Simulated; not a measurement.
**Cost against accuracy in the optics of BaTiO3**

Aim: to see which settings the spectrum of BaTiO3 depends on, and what each costs. The cell comes from an older database entry, whose edges can differ from later determinations, mostly by under a per cent.

Calculated with an electronic-structure code; DFT, PBE, plane-wave PAW, default files, scalar-relativistic, independent-particle optical response without local fields.

This is a report of a sequence of runs, with most program output left out.

The database entry behind the starting cell differs from later determinations by our own check (c/a about 0.6 % short), so it need not match the best structure at ambient conditions.

In doubt: masses and optical values from hybrid runs of this build are listed as unsure, which bears on optical spectra.

**1. The starting structure**

Symmetry: P4mm, No. 99, tetragonal system. Conventional cell: a = 4.000 Å, b = 4.000 Å, c = 4.018 Å, α = 90.00°, β = 90.00°, γ = 90.00°. Nearest to Ba lie 12 O at 2.79 to 2.88 Å. Nearest to Ti lie 6 O at 1.89 to 2.13 Å. Nearest to O lie 2 Ti at 2.00 Å and 4 Ba at 2.79 to 2.88 Å. Nearest to O lie 2 Ti at 1.89 to 2.13 Å and 4 Ba at 2.83 Å. Farther neighbours and most contacts between anions are not listed.

**2. Spectrum**

With the density converged, the vertical transitions are summed over the zone.

Input file input.yaml:

```yaml
crystal:
  lattice:
    - [3.9998, 0.0, 0.0]
    - [0.0, 3.9998, 0.0]
    - [0.0, 0.0, 4.018]
  atoms:
    - { symbol: Ba, position: [0.0, 0.0, 0.0] }
    - { symbol: Ti, position: [0.5, 0.5, 0.49] }
    - { symbol: O, position: [0.0, 0.5, 0.517] }
    - { symbol: O, position: [0.5, 0.0, 0.517] }
    - { symbol: O, position: [0.5, 0.5, 0.019] }
kpoints:
  mp_grid: { grid: [6, 6, 6] }
scf:
  occupations: { method: fixed }
hamiltonian:
  xc: pbe
  pseudopotentials: { kind: paw }
output:
  optics:
    e_range: [0, 20]
    de: 0.05
    sigma: 0.15
    nscf_kmesh: { grid: [6, 6, 6] }
    bands: { spectra_wanted_up_to: 20 }
```

On the command line:

```console
$ dft run input.yaml --threads 4 --pin off --max-ram 8192MiB --backend cpu --events-out ev --progress --plain --runs-dir out
```

The job ended after 19 s (4 threads of Intel Xeon Platinum 8559C (Emerald Rapids), shared host; peak memory 1.3 GiB).

This step gave:

| Property | Result |
| --- | --- |
| electronic dielectric constant ε∞, mean over x, y and z (by symmetry where fewer were run) | 6.612 |
| absorption onset, first axis (α over 10⁴ cm⁻¹, or the direct gap if that lies higher) | 2.092 eV |
| main peak of Im epsilon, first axis | 4.147 eV |
| centre of weight of the strongest loss peak in the window | 13.37 eV |
| photocurrent from vertical transitions in a film 500 nm thick on a perfect mirror (two passes), AM1.5G, no front reflection, all carriers collected | 12.17 mA/cm² |
| least direct gap on the mesh | 2.088 eV |
| bands summed | 56 |
| spectra valid up to | 26.77 eV |
| program's estimate of the k-sum error in Im epsilon | 0.09 % |
| electrons in the f-sum | 26.47 |

Im ε against photon energy; read off at these points:

```
photon energy (eV)  E ∥ x or y   E ∥ z
              1.50           0       0
              2.00      0.0905  8.5e-4
              2.50        2.17   0.748
              3.00        4.05    2.72
              3.50        6.14    5.68
              4.00        9.02    9.05
              4.15        9.58    10.1
              4.50        6.52    7.68
              5.00        3.83    4.53
              5.50        2.85    3.31
              6.00        2.74    2.92
              6.50        3.76    4.14
              7.00        4.64    4.85
              7.50        3.96    4.07
              8.00        3.75    4.03
              8.50        4.94    5.26
              8.75        5.25    5.31
              8.85        5.31    5.26
              9.00        5.04    5.14
              9.50        3.99    4.34
             10.00        4.64    4.45
             10.50        4.45    4.23
             11.00        3.55    3.56
             11.50        2.84    2.83
             12.00        2.64    2.72
             12.50        1.40    1.40
             13.00        1.16    1.16
             13.50        1.03    1.01
             14.00       0.803   0.821
             14.50       0.407   0.372
             15.00       0.494   0.473
             15.50        1.32    1.32
             16.00        1.18    1.14
             16.50        1.35    1.30
             17.00        2.12    2.05
             17.50        2.83    2.77
             18.00        3.93    4.05
             18.50        4.62    4.61
             19.00        5.04    4.92
             19.50        3.01    3.01
             20.00        2.22    2.16
```

The most distinct maxima of the Im ε (E ∥ x or y) lie at 4.15, 6.95, 8.85 and 19.00 eV, the highest at 4.15 eV. 

**3. Base functional on a coarse mesh, 5×5×5**

To tell the functional's effect from that of the sum over k, the base functional is repeated as a sum at the points of a coarse mesh.

input.yaml, the sections that differ from step 2:

```yaml
kpoints:
  mp_grid: { grid: [4, 4, 4] }
scf:
  occupations: { method: fixed }
  n_extra_bands: 18
output:
  optics:
    e_range: [0, 12]
    de: 0.05
    sigma: 0.2
    nscf_kmesh: { grid: [5, 5, 5] }
    kdotp_interpolation: "off"
    bands: scf
# crystal, hamiltonian: as in step 2
```

Wall time 2.2 s (4 threads); peak memory 0.62 GiB.

This step gave:

```
electronic dielectric constant ε∞, mean over x, y and z (by symmetry where fewer were run) : 6.246
least direct gap on the mesh                                                               : 2.079 eV
bands summed                                                                               : 38
spectra valid up to                                                                        : 11.24 eV
electrons in the f-sum                                                                     : 18.33
```

The sum runs over mesh points 0.31 Å⁻¹ apart with no interpolation, so peaks are partly noise of the mesh and static values carry its error.

The runs together, line E ∥ x or y. Im ε, E ∥ x or y against photon energy; read off at these points:

```
photon energy (eV)  base run  base functional on a coarse mesh, 5×5×5
               1.0         0                                        0
               2.0    0.0905                                    0.712
               3.0      4.05                                     2.49
               4.0      9.02                                     9.22
               4.2      9.52                                     9.27
               5.0      3.83                                     3.47
               6.0      2.74                                     1.45
               7.0      4.64                                     2.46
               8.0      3.75                                     1.78
               8.6      5.03                                     6.95
               8.8      5.30                                     6.49
               9.0      5.04                                     4.86
              10.0      4.64                                     4.61
              11.0      3.55                                     4.26
              12.0      2.64                                        -
              13.0      1.16                                        -
              14.0     0.803                                        -
              15.0     0.494                                        -
              16.0      1.18                                        -
              17.0      2.12                                        -
              18.0      3.93                                        -
              19.0      5.04                                        -
              20.0      2.22                                        -
```

ε∞ goes from 6.61 to 6.25 and the least direct gap goes from 2.09 to 2.08 eV, in 12 % of the base run's time. The lines are 0.2 eV wide here and 0.15 eV there, which moves peaks by itself. This run lacks the estimate for the higher bands; the summed bands alone gave 6.53 in the other.

**4. Hybrid HSE06**

A hybrid functional mixes in exact exchange, which opens the gap towards quasiparticle values at a higher cost.

This step: DFT, HSE06, plane-wave PAW, default files, scalar-relativistic, independent-particle optical response without local fields.

input.yaml: that of step 3 with these lines changed.

```diff
@@ -17,3 +17,3 @@
 hamiltonian:
-  xc: pbe
+  xc: hse06
   pseudopotentials: { kind: paw }
@@ -25,3 +25,2 @@
     nscf_kmesh: { grid: [5, 5, 5] }
-    kdotp_interpolation: "off"
     bands: scf
```

Run time: 4.5 min. Hardware: 4 threads; peak memory 1.8 GiB; 17 min of CPU time.

This step gave:

```
electronic dielectric constant ε∞, mean over x, y and z (by symmetry where fewer were run) : 4.537
least direct gap on the mesh                                                               : 3.470 eV
spectra valid up to                                                                        : 11.90 eV
electrons in the f-sum                                                                     : 20.82
```

The sum runs over mesh points 0.31 Å⁻¹ apart with no interpolation, so peaks are partly noise of the mesh and static values carry its error.

The Im ε, E ∥ x or y has structure finer than the step of the table below, so its rows give means over 0.5 eV, whole bins alone (the curve runs from 0 to 11.2 eV). Peaks (eV: height): yardstick 3.90: 9.61, 5.65: 4.71, 6.40: 5.33, 7.40: 5.79, 8.65: 7.00, 10.20: 5.09, 11.00: 4.26; hybrid HSE06 5.95: 8.44, 6.65: 4.07, 7.15: 3.96, 8.05: 4.57, 9.05: 5.15, 10.45: 6.85.

The runs together, line E ∥ x or y. The Im ε, E ∥ x or y by photon energy; means over each step:

```
photon energy (eV)  yardstick  hybrid HSE06
               1.0          0             0
               1.5    0.00449             0
               2.0      0.845             0
               2.5       2.16             0
               3.0       2.50        0.0144
               3.5       6.61         0.655
               4.0       9.29          1.20
               4.5       6.95          1.82
               5.0       3.61          4.61
               5.5       3.97          6.79
               6.0       2.36          6.94
               6.5       3.98          3.46
               7.0       2.90          3.42
               7.5       4.73          1.69
               8.0       2.45          3.45
               8.5       6.31          2.13
               9.0       5.07          4.35
               9.5       4.04          2.08
              10.0       4.40          3.96
              10.5       3.66          6.09
```

Against “base functional on a coarse mesh, 5×5×5”: ε∞ goes from 6.25 to 4.54 and the least direct gap goes from 2.08 to 3.47 eV, at 123 times that run's time.

**5. Functional LDA**

Another local or semilocal functional on the same cell shows how much of the result is the choice of functional.

This step: DFT, LDA, plane-wave PAW, default files, scalar-relativistic, independent-particle optical response without local fields.

input.yaml: that of step 4 with these lines changed.

```diff
@@ -12,8 +12,7 @@
 kpoints:
-  mp_grid: { grid: [4, 4, 4] }
+  mp_grid: { grid: [6, 6, 6] }
 scf:
   occupations: { method: fixed }
-  n_extra_bands: 18
 hamiltonian:
-  xc: hse06
+  xc: lda
   pseudopotentials: { kind: paw }
@@ -21,6 +20,6 @@
   optics:
-    e_range: [0, 12]
+    e_range: [0, 20]
     de: 0.05
-    sigma: 0.2
-    nscf_kmesh: { grid: [5, 5, 5] }
-    bands: scf
+    sigma: 0.15
+    nscf_kmesh: { grid: [6, 6, 6] }
+    bands: { spectra_wanted_up_to: 20 }
```

It took 19 s on 4 threads; peak memory 1.4 GiB.

This step gave:

| Item | Value |
| --- | --- |
| electronic dielectric constant ε∞, mean over x, y and z (by symmetry where fewer were run) | 6.801 |
| absorption onset, first axis (α over 10⁴ cm⁻¹, or the direct gap if that lies higher) | 2.007 eV |
| main peak of Im epsilon, first axis | 4.104 eV |
| photocurrent from vertical transitions in a film 500 nm thick on a perfect mirror (two passes), AM1.5G, no front reflection, all carriers collected | 13.92 mA/cm² |
| least direct gap on the mesh | 2.002 eV |
| bands summed | 56 |
| spectra valid up to | 26.55 eV |
| electrons in the f-sum | 26.50 |

The runs together, line E ∥ x or y. The Im ε, E ∥ x or y by photon energy; read off at these points:

```
photon energy (eV)  base run  functional LDA
              1.50         0               0
              2.00    0.0905           0.275
              2.50      2.17            2.73
              3.00      4.05            4.27
              3.50      6.14            6.49
              4.00      9.02            9.37
              4.10      9.53            9.66
              4.15      9.58            9.61
              4.50      6.52            5.99
              5.00      3.83            3.75
              5.50      2.85            2.81
              6.00      2.74            2.73
              6.50      3.76            3.77
              7.00      4.64            4.75
              7.50      3.96            4.23
              8.00      3.75            4.06
              8.50      4.94            5.08
              8.80      5.30            5.45
              8.85      5.31            5.40
              9.00      5.04            5.02
              9.50      3.99            4.04
             10.00      4.64            4.74
             10.50      4.45            4.48
             11.00      3.55            3.57
             11.50      2.84            2.97
             12.00      2.64            2.68
             12.50      1.40            1.43
             13.00      1.16            1.20
             13.50      1.03            1.05
             14.00     0.803           0.845
             14.50     0.407           0.401
             15.00     0.494           0.913
             15.50      1.32            1.45
             16.00      1.18            1.25
             16.50      1.35            1.53
             17.00      2.12            2.40
             17.50      2.83            2.98
             18.00      3.93            4.06
             18.50      4.62            4.25
             19.00      5.04            4.86
             19.50      3.01            2.70
             20.00      2.22            1.82
```

ε∞ goes from 6.61 to 6.80, the least direct gap goes from 2.09 to 2.00 eV, the onset goes from 2.09 to 2.01 eV and the main peak goes from 4.15 to 4.10 eV, at about the same cost.

[end of part 1 of 2]

[Logs are printed without paths, hosts, clocks, repeated set-up lines and the standing remarks that a program may print on its own settings, such as how far it seeks lower states.]

[Hosts, paths, dates, database ids (printed as entryN), source tags and the programs' standing remarks are cut or masked in the printed files.]
